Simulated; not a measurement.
# AlN (P6_3mc): Be_Al, q = −1, part 2 of 2

Wanted: the geometry of Be_Al at charge −1 in AlN (P6_3mc), and the states that it brings. We take a cell of 72 host atoms with 1 Al taken out and 1 Be put in.

Plane-wave PAW DFT, r2SCAN; relaxation and single points of a defect supercell at fixed charge in a uniform background.

So far: Set-up; Geometry, r2SCAN.

## (3) Levels and charges at this geometry

Level of this step: plane-wave PAW DFT, r2SCAN; single point of a charged defect supercell on the structure relaxed with r2SCAN; PAW set soft_1.

Defect states can disperse in a cell of this size, so the energy is taken again at a 2×2×2 shifted mesh, on the relaxed structure. This run also reports how far each state near the gap is spread.

The sampling is now a 2×2×2 shifted mesh.

File qm1.point/input.yaml:

```yaml
crystal:
  checkpoint: "../qm1.relax.run"
  host: checkpoint
total_charge: -1
basis:
  ecutwfc: 500
  xc_grid: 2
hamiltonian:
  xc: r2scan
  pseudopotentials: { kind: paw, paw: { folder: soft_1 } }
kpoints:
  mp_grid: { grid: [2, 2, 2], shift: [0.5, 0.5, 0.5] }
scf:
  occupations: { method: fermi_dirac, width: 0.01 }
  max_iter: 60
output:
  forces: true
  eigenvalues: true
  charged_corrections:
    epsilon: [4.49, 4.49, 4.72]
    static_epsilon: [8.15, 8.15, 9.65]
    defect_position: [0.444444, 0.555556, 0.499602]
  eigenstates: { localisation: true }
  populations: true
  band_densities: [{ bands: [v1, v1] }, { bands: [c1, c1] }]
  write_density: true
  write_potential: true
  volumetric_format: npy
checkpoint:
  read: "../qm1.relax.run"
  write: "../qm1.point.run"
  compress: false
  write_wavefunctions: false
  write_every: 100000
```

Run with:

```sh
$ dft run input.yaml --threads 4 --pin off --max-ram 7536MiB --backend cpu --events-out ev --progress --plain --runs-dir out
```

Numbers of over 12 decimals in the logs are rounded to 6 here.

Output:

```text
[...]
crystal.checkpoint: the structure is that of <dir>, a `relax` run, at its step 6: its result, under r2scan at a charge of -1 e; 72 atoms read, 0 with a starting moment; crystal.structure_sha256 for this input is
[...]
Crystal: 72 atoms, lattice volume = 748.907 Å³
Basis set: ecut = 500 eV, 18913 PW (Γ), exchange–correlation on 144×144×150 points (8 copies of the dense FFT grid, shifted against one another)
Bands: 216, of which v1, the nominal top of the filled ones, is band 144 counted from 1 (143 counted from 0)
Symmetry: 1 space group operations
[...]
k-points: 4 of 8 (time reversal used)
[...]
SCF iter   6: F=-32967.923378 eV  HF=-32967.923378 eV  |F-HF|=1.37e-8  |Δ(HF+E_count)|=   1.67e-7  Δρ=2.76e-6  dr2=3.96e-8  dr2_τ=4.10e-9  ethr=3.47e-11  ⟨swp⟩=8.0  Hψ=5252  notcnv=0
SCF 1 converged in 6 iterations: F = -32967.923378 eV  dr2 = 3.96e-8
[...]
SCF converged after 6 iterations
Free energy (F): -32967.923378 eV
[...]
Internal energy: -32967.923378 eV  (E = F + TS)
E sigma→0 (E₀):  -32967.923378 eV
Fermi energy:    9.575975 eV
[...]
--- Forces (eV/Å), atoms counted from 1 ---
  atom   1  Al     0.02337043    -0.01307429    -0.02618694
  atom   2  Al    -0.02586804     0.02376220    -0.02925428
  [... 8 atoms left out ...]
  atom  11  N      0.02535299    -0.06741621     0.03142546
  [... 1 atom left out ...]
  atom  13  Al     0.01788177    -0.02612453    -0.01869462
  [... 19 atoms left out ...]
  atom  33  Al     0.02212225    -0.01316890    -0.03159007
  atom  34  Be    -0.04452649     0.02314015    -0.01582282
  atom  35  N      0.04504988    -0.03004162     0.03360914
  [... 1 atom left out ...]
  atom  37  Al     0.01572411    -0.01085506    -0.02498746
  [... 2 atoms left out ...]
  atom  40  N     -0.02519731     0.02676404     0.03422152
  atom  41  Al     0.02514168    -0.01656719    -0.02890795
  [... 1 atom left out ...]
  atom  43  N      0.05635835     0.00650675     0.03249674
  [... 1 atom left out ...]
  atom  45  Al     0.03151367    -0.01799250    -0.02343401
  [... 27 atoms left out ...]
  max |Σ_I F_I| component: 4.59e-3 eV/Å
[...]
F Makov-Payne    = n/a  (the rows are of the electrons' constant alone; dft place-levels tells what screens the charge)
[...]
--- Band table (eV) ---
[...]
[... further k-points left out ...]
--- Löwdin populations: 72 sites ---
  site symbol       q [e]
     0     Al      1.8771
     1     Al      1.8906
  [... 8 atoms left out ...]
    10      N      6.1868
  [... 1 atom left out ...]
    12     Al      1.8900
  [... 19 atoms left out ...]
    32     Al      1.8938
    33     Be      0.4196
    34      N      6.1888
  [... 1 atom left out ...]
    36     Al      1.8901
  [... 2 atoms left out ...]
    39      N      6.1984
    40     Al      1.8939
  [... 1 atom left out ...]
    42      N      6.1869
  [... 1 atom left out ...]
    44     Al      1.8900
  [... 27 atoms left out ...]
  spilling = 0.009101 (of n_electrons = 288.000000)
--- Band densities, each state counted as filled ---
  window                                       electrons  max residual (eV)  cut levels
  bands: [v1, v1]                               2.000000             2.4e-9           0
  bands: [c1, c1]                               2.000000             7.2e-5           0
```

Wall time 84 s (4 threads of Intel Xeon Platinum 8259CL at 2.50GHz (Skylake/Cascade Lake), shared host); peak memory 4 GiB.

Reading the cycles: dr2 is the Hartree energy of the density residual (eV), the measure of convergence; HF is the Harris–Foulkes estimate of the energy, which meets the free energy F at convergence.

Under r2SCAN at a 2×2×2 shifted mesh the largest force component on this structure is 0.07 eV/Å.

From eigenstates.tsv, first k-point; energies on the run's zero. The participation number counts the atoms that a state is spread over, of 72; bands count from 0.

```
spin  band  energy (eV)  occupation  participation  largest share on  share
both   138        6.316        2.00           38.8               N35   0.06
both   139        6.415        2.00           28.4               N43   0.11
both   140        6.455        2.00           37.7               N35   0.05
both   141        6.561        2.00           30.5               N11   0.09
both   142        6.674        2.00           13.7               N35   0.19
both   143        6.770        2.00           16.2               N40   0.18
both   144       12.737        0.00           67.1              Al57   0.02
both   145       12.754        0.00           65.1              Al70   0.03
both   146       12.912        0.00           68.2                N4   0.02
both   147       12.999        0.00           64.0              Al54   0.03
both   148       13.059        0.00           63.0              Al25   0.02
```

Under r2SCAN at the first k-point of a 2×2×2 shifted mesh, the highest filled state is spread over 16 of 72 atoms, and the lowest empty one, 5.97 eV above it, is spread over 67 of 72 atoms.

Löwdin populations of the atoms near the centre, and their excess over far atoms of the same element, which can also hold differences between inequivalent host sites (the log counts sites from 0):

```
atom  distance from the centre (Å)  electrons  excess
Be34                          0.03      0.420       -
 N35                          1.83      6.189   0.116
 N43                          1.83      6.187   0.114
 N11                          1.84      6.187   0.114
 N40                          1.85      6.198   0.126
Al45                          3.02      1.890   0.015
Al41                          3.02      1.894   0.018
Al13                          3.02      1.890   0.015
```

Smooth density of the highest filled band in the ac plane at fractional y = 0.556, through the centre, with atoms of Al and N and Be within 0.45 Å of it.

Ten steps, logarithmic in the rise over the least value, from '_' (0.00 Å⁻³) to '@' (0.21 Å⁻³), each cell a mean:
```
______________....__________________________________
______________......__________..____________________
____________......____________....__________________
____________________........________________________
________________..::======--::______________________
__..::::..______::==**####++--..____..::--::..______
__::====::______::==##@@@@**--..____::--====::..____
__..--==::______..--**@@%%++::______::====--::______
__..--==::______..==##@@@@**--..____..--==--..______
__..::::..______..--**####++::________..::..________
____________..::::::--++==::____....________________
..________..--======--::::....::----::____________..
....______..==++**++--::::::::--====--..________..::
..________..--++**==--........--==--::..________..::
..________..::====--..________::----::____________..
____________..::::..__________..::....______________
____....______..____......______________..__________
__..----::..______..--====::..______..::--::..______
__::==++--..______..==**++--..____..::==++--..______
__::====--..______..--++++::..______::======::______
..::====::________..==++++--..______..--==--::______
__..::::..________..::----::__________..::::..______
____..______________......__________________________
____________________________________________________
```
Columns run along a (9.3 Å), rows up along c (10.0 Å). Atoms in or near the plane, at fractional coordinates: Al at (0.11, 0.50), N at (0.11, 0.19), Al at (0.11, 0.00), N at (0.11, 0.69), Be at (0.44, 0.50), N at (0.44, 0.19), Al at (0.44, 0.00), N at (0.44, 0.69), Al at (0.77, 0.50), N at (0.78, 0.19), Al at (0.78, 0.00), N at (0.78, 0.69).

Smooth density of the lowest empty band in the ac plane at fractional y = 0.556, through the centre, with atoms of Al and N and Be within 0.45 Å of it.

Ten steps, logarithmic in the rise over the least value, from '0' (0.02 × 1e-2 Å⁻³) to '9' (2.16 × 1e-2 Å⁻³), each cell a mean:
```
44333344333223212332224443
35554311135554300134443210
56665433456665421234444434
65555555555555544444444566
64323566653234555432124677
43564456534653355424643566
37997344337996234358985454
37997333237885134358985233
34665234324553234335663244
43333444433333344432223455
55334444444433333443234555
54323333444223322332124444
33321222233333201221122222
24543110013443200123332210
45554333334444321234444444
65544555554444444443345566
64224567653224566542125677
53564466643554455434554676
37997345437986345358985455
37997334348996244358985244
35775345435774345446763455
54334556543333455443235566
66335666665234555543246666
65324555664224433442135666
```
Columns run along a (9.3 Å), rows up along c (10.0 Å). Atoms in or near the plane, at fractional coordinates: Al at (0.11, 0.50), N at (0.11, 0.19), Al at (0.11, 0.00), N at (0.11, 0.69), Be at (0.44, 0.50), N at (0.44, 0.19), Al at (0.44, 0.00), N at (0.44, 0.69), Al at (0.77, 0.50), N at (0.78, 0.19), Al at (0.78, 0.00), N at (0.78, 0.69).

Valence density in the ac plane at fractional y = 0.556, through the centre, with atoms of Al and N and Be within 0.45 Å of it. It is the smooth field of the valence electrons, not physical close to the nuclei.

Ten even steps from '0' (0.1 e/Å³) to '9' (3.4 e/Å³), each cell a mean:
```
00000011100000011100000111
00000011100000011100000111
00000000000000000000000000
00000000000000000000000000
00000000000000000000000000
01332000001221000012321000
14885100015873100127972100
14996200026994100038983000
02553100013652000014641000
00111000001110000001110000
00000000000000000000000000
00000000000000000000000000
00000011100000011100000111
00000011100000011100000111
00000000000000000000000000
00000000000000000000000000
00000000000000000000000000
01232100002321000012321000
14885100015874100137972000
14996200026994100038983000
02553100013652000014641000
00111000001211000001110000
00000000000000000000000000
00000000000000000000000000
```
Columns run along a (9.3 Å), rows up along c (10.0 Å). Atoms in or near the plane, at fractional coordinates: Al at (0.11, 0.50), N at (0.11, 0.19), Al at (0.11, 0.00), N at (0.11, 0.69), Be at (0.44, 0.50), N at (0.44, 0.19), Al at (0.44, 0.00), N at (0.44, 0.69), Al at (0.77, 0.50), N at (0.78, 0.19), Al at (0.78, 0.00), N at (0.78, 0.69).

From the caveats of place-levels on the r2SCAN run of this state at a 2×2×2 shifted mesh, each cut to its opening words:

- charge −1: it parts from the run at its places by a charge that spreads by about 2.6 Å along one vector (1.7 Å or more is wide), by its potential at epsilon [4.49, 4.49, [...]

## (4) What came out

```
charge                                                                 : −1
total moment                                                           : none, the run has no spin polarisation
energy gained in the first finished relaxation of this state as set up : 2.61 eV, from the randomly displaced start
largest displacement from the ideal sites                              : 0.06 Å
neighbours of Be34                                                     : N 1.82, N 1.84, N 1.85, N 1.85, Al 2.99, Al 3.00, Al 3.00, Al 3.04, Al 3.04, Al 3.04 Å
move of Be34 off its site                                              : 0.03 Å
highest filled state at the first k-point                              : spread over 16 of 72 atoms
lowest empty state at the first k-point                                : 5.97 eV above it, spread over 67 of 72 atoms
```

In words: At charge −1 the cell relaxes by 2.61 eV from its start (a figure that depends in part on that start) in its first finished relaxation; after the last one (r2SCAN) atoms stand up to 0.06 Å from the ideal sites; at the first k-point the highest filled state is spread over 16 of 72 atoms and the lowest empty one lies 5.97 eV above it. place-levels (r2SCAN) holds charge −1 at 0 μB, and puts (0/−1) at 0.52 eV above the valence top, with a gap of 4.88 eV. The energy fell by 2.611 eV from the randomly displaced start; against the sites as typed, N35 ends farthest off, by 0.06 Å, once the mean shift is taken out. Against a neutral run at the same places, place-levels reads the difference in charge as wide (2.62 Å where it is widest against the cell, wide from 1.72 Å); the carrier so read can be that of either run. What this leaves open: r2SCAN makes the gap too small and tends to spread out bound carriers.

[Logs are printed without paths, hosts, clocks, repeated set-up lines and the standing remarks that a program may print on its own settings, such as how far it seeks lower states.]

[Hosts, paths, dates, database ids (printed as entryN), source tags and the programs' standing remarks are cut or masked in the printed files.]

[A defect's name tells the site on which it was built; relaxed atoms can leave that site.]

[For some hosts the program warned that the k-mesh of the response run may be too coarse for force constants and the static dielectric constant; such warnings are not shown here.]
